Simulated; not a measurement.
# B2O3 (Cmc2_1): V_O (site 2), q = −1, part 2 of 2

Aim: the structure, spin and electronic states of V_O (site 2) in B2O3 (Cmc2_1) with charge −1. The model is a cell of 80 host atoms with 1 O taken out.

Plane-wave PAW DFT, PBEsol and LDA; relaxation and single points of a defect supercell at fixed charge in a uniform background.

So far. Step 3 (Single point): Under PBEsol at one point at (¼, ¼, ¼), the highest filled state is spin up, spread over 7 of 79 atoms, and the lowest empty one, 0.97 eV above it, is spin down, spread over 6 of 79 atoms.

## (3) Single point (continued)

Electrostatic potential energy in the ab plane at fractional z = 0.459, through the centre, with atoms of O and B within 0.45 Å of it. With pseudopotentials it is smooth inside the atoms' cores, unlike the true potential.

Values in eV, 13 rows by 16 columns, each cell a mean:
```
  7  -5  -5  -2 -17 -37 -16   9   9  -4  -6  -2 -16 -37 -18   7
 -3 -20 -24   4   7  -9 -12   2   2 -18 -25   3   9  -2  -6  -5
 -7   3   0   9  13  12  10   5  -2   3  -1   9  13  12   9   0
-28  -5  11  13  13  13  12  11   9   9  11  13  13  13  11  -7
-29 -29   6  11  13  13  13  11   6  -3   4  11  13  13  13   4
  6  -4  -2   5   5   9  12  11   3 -31 -31  -1   0   6  12  12
  9   2  -9  -5 -26 -29   0  10   5 -13 -19  -5 -27 -32  -1  10
  1 -23 -14   4  -4 -27 -16  -1  -3 -28 -15   8   2 -20 -11   0
 -7  -8 -15   7  12  10   6  -5  -8  -2  -2  11  13  11   6  -8
-10   5  11  13  13  13  11   1 -12   3  11  13  13  13  11   0
-36 -23   9  13  13  13  12   0 -35 -26   7  12  13  13  12  -3
 -7 -20   2  10  12  12  13  11  -5 -19   1   9  11  12  12  11
 10   3  -7  -1  -4  -2  10  12  10   3  -9  -1 -12 -11   8  11
```
Columns run along a (9.1 Å; values clipped at the 3rd and 97th percentile), rows up along b (9.1 Å). Atoms in or near the plane, at fractional coordinates: O at (0.04, 0.17), O at (0.32, 0.46), O at (0.11, 0.38), O at (0.04, 0.67), O at (0.34, 0.94), O at (0.12, 0.88), O at (0.54, 0.17), O at (0.82, 0.47), O at (0.60, 0.41), O at (0.83, 0.96), B at (0.62, 0.55), O at (0.62, 0.88).

## (4) Single point, LDA

LDA on the same structure is run to see how far the result rests on the functional, though not on the errors that semilocal functionals share.

Contents of qm1_M1.lda/input.yaml:

```yaml
crystal:
  checkpoint: "../qm1_M1.relax.run"
  host: checkpoint
total_charge: -1
basis:
  ecutwfc: 420
  xc_grid: 2
hamiltonian:
  xc: lda
kpoints:
  mp_grid: { grid: [1, 1, 1], shift: [0.25, 0.25, 0.25] }
magnetization:
  spin_polarized: true
  initial_magnetization: 1
  spin_locking: { lock_magnetization: hard }
scf:
  occupations: { method: fermi_dirac, width: 0.01 }
  max_iter: 80
output:
  forces: true
  eigenvalues: true
  charged_corrections:
    epsilon: [3.12, 2.97, 3.02]
    static_epsilon: [6.32, 6.24, 6.26]
    defect_position: [0.539439, 0.669738, 0.459207]
checkpoint:
  write: "../qm1_M1.lda.run"
  compress: false
  write_wavefunctions: false
  write_every: 100000
```

Run with:

```sh
$ dft run input.yaml --threads 2 --pin off --max-ram 3768MiB --backend cpu --events-out ev --progress --plain --runs-dir out
```

Wall time 42 s (2 threads of Arm Neoverse V2, shared host); peak memory 1.8 GiB; 82 s of CPU time.

Under LDA at one point at (¼, ¼, ¼) the largest force component on this structure is 0.25 eV/Å, so it isn't at rest in these settings. Filled and empty levels lie 0.76 eV apart, against 0.97 eV under PBEsol at the same k-points.

The largest moments in the atoms' spheres: B72 0.08, B32 0.08, B61 0.06, O79 0.05, O56 0.02, O69 0.02 μB.

## (5) One more run at this charge

The first relaxation is repeated from undisplaced atoms, with a change in its input.

Contents of qm1_M1.try0/input.yaml:

```yaml
crystal:
  lattice:
    - [3.91306826, -2.31212515, 0.0]
    - [3.91306826, 2.31212515, 0.0]
    - [0.0, 0.0, 4.13440522]
  atoms:
    - { symbol: B, position: [0.0063255, 0.32394845, 0.567691] }
    - { symbol: B, position: [0.9936745, 0.67605155, 0.067691] }
    - { symbol: B, position: [0.32394845, 0.0063255, 0.067691] }
    - { symbol: B, position: [0.67605155, 0.9936745, 0.567691] }
    - { symbol: O, position: [0.75518604, 0.24481396, 0.50001086] }
    - { symbol: O, position: [0.24481396, 0.75518604, 1.086e-05] }
    - { symbol: O, position: [0.92088681, 0.66030242, 0.41860456] }
    - { symbol: O, position: [0.07911319, 0.33969758, 0.91860456] }
    - { symbol: O, position: [0.66030242, 0.92088681, 0.91860456] }
    - { symbol: O, position: [0.33969758, 0.07911319, 0.41860456] }
  supercell: [2, 2, 2]
  defects: [{ vacancy: 67 }]
total_charge: -1
basis:
  ecutwfc: 420
  xc_grid: 2
hamiltonian:
  xc: pbesol
kpoints:
  mp_grid: { grid: [1, 1, 1], shift: [0.25, 0.25, 0.25] }
magnetization:
  spin_polarized: true
  initial_magnetization: 1
  spin_locking: { lock_magnetization: hard }
scf:
  occupations: { method: fermi_dirac, width: 0.01 }
  max_iter: 80
output:
  forces: true
  charged_corrections:
    epsilon: [3.12, 2.97, 3.02]
    static_epsilon: [6.32, 6.24, 6.26]
    defect_position: [0.539439, 0.669738, 0.459207]
relax:
  f_tol: 0.01
  max_steps: 40
  escape_saddle: false
```

It took 5.1 min on 2 threads; peak memory 1.8 GiB.

The change under test: symmetric start. Keys that steer the run, such as step limits, occupations and the start, can differ too, as the input shows.

The steps of the relaxation:

| step | energy less that of the first step (eV) | largest force component (eV/Å) |
| --- | --- | --- |
| 1 | 0.0000 | 2.4837 |
| 2 | -0.8969 | 1.8990 |
| 3 | -1.4847 | 1.3173 |
| 4 | -1.6095 | 1.2195 |
| 5 | -1.7560 | 0.6739 |
| 6 | -1.7036 | 1.0809 |
| 7 | -1.8605 | 0.3210 |
| 8 | -1.8504 | 0.3362 |
| 9 | -1.8716 | 0.1056 |
| 10 | -1.8486 | 0.4116 |
| 11 | -1.8735 | 0.0574 |
| 12 | -1.8723 | 0.0528 |
| 13 | -1.8738 | 0.0133 |
| 14 | -1.8739 | 0.0043 |

Relaxation steps 6, 8, 10, 12 were tried and not accepted.

The atoms that moved most (Å):

| atom | dx | dy | dz | length |
| --- | --- | --- | --- | --- |
| B72 | 0.073 | 0.431 | -0.421 | 0.607 |
| O56 | 0.072 | 0.252 | 0.000 | 0.263 |
| B61 | -0.023 | -0.175 | 0.057 | 0.186 |
| B32 | -0.037 | -0.138 | 0.087 | 0.167 |
| O79 | -0.009 | 0.013 | 0.136 | 0.137 |
| O29 | -0.081 | -0.101 | 0.028 | 0.133 |
| O49 | 0.005 | 0.101 | -0.074 | 0.125 |
| B24 | -0.030 | -0.096 | 0.053 | 0.113 |

With the change (symmetric start) the relaxation ends 0.000 eV below the first, level with it.

From the caveats of place-levels on the PBEsol run of this state at one point at (¼, ¼, ¼), each cut to its opening words:

- charge −1 (1 μB): how wide its charge is, is not read beside other atoms or cores, and a band state would take no correction

The relaxation ends 24 meV an atom lower, with a largest force component of 0.0043 eV/Å.

## (6) Summary of results

| Property | Result |
| --- | --- |
| charge | −1 |
| total moment | 1.00 μB, locked in the input |
| energy gained in the first finished relaxation of this state as set up | 4.33 eV, from the randomly displaced start |
| largest displacement from the ideal sites (PBEsol) | 0.61 Å |
| atoms nearest to the centre (PBEsol) | B 0.97, B 1.44, B 1.44, O 2.19, O 2.27, O 2.31, O 2.35, O 2.36 Å |
| correction by place-levels, image charge and alignment (PBEsol) | 0.49 eV |
| highest filled state at the first k-point | spin up, spread over 7 of 79 atoms |
| lowest empty state at the first k-point | 0.97 eV above it, spin down, spread over 6 of 79 atoms |
| largest contact hyperfine coupling | 251 MHz (11B, B32) |

What this shows: At charge −1 the cell relaxes by 4.33 eV from its start (a figure that depends in part on that start) in its first finished relaxation; after the last one (PBEsol) atoms stand up to 0.61 Å from the ideal sites; at the first k-point the highest filled state is spread over 7 of 79 atoms and the lowest empty one lies 0.97 eV above it. place-levels (PBEsol) holds charge −1 at 1 μB, and puts (0/−1) at 5.38 eV above the valence top, with a gap of 8.41 eV. The energy fell by 4.332 eV from the randomly displaced start; against the sites as typed, B72 ends farthest off, by 0.61 Å, once the mean shift is taken out. With the change (symmetric start) the relaxation ends 0.000 eV below the first, level with it. Limits: one k-point off the zone centre stands for the whole zone; the images are only 8.3 Å apart; PBEsol makes the gap too small and tends to spread out bound carriers.

[Logs are printed without paths, hosts, clocks, repeated set-up lines and the standing remarks that a program may print on its own settings, such as how far it seeks lower states.]

[Hosts, paths, dates, database ids (printed as entryN), source tags and the programs' standing remarks are cut or masked in the printed files.]

[A defect's name tells the site on which it was built; relaxed atoms can leave that site.]

[For some hosts the program warned that the k-mesh of the response run may be too coarse for force constants and the static dielectric constant; such warnings are not shown here.]
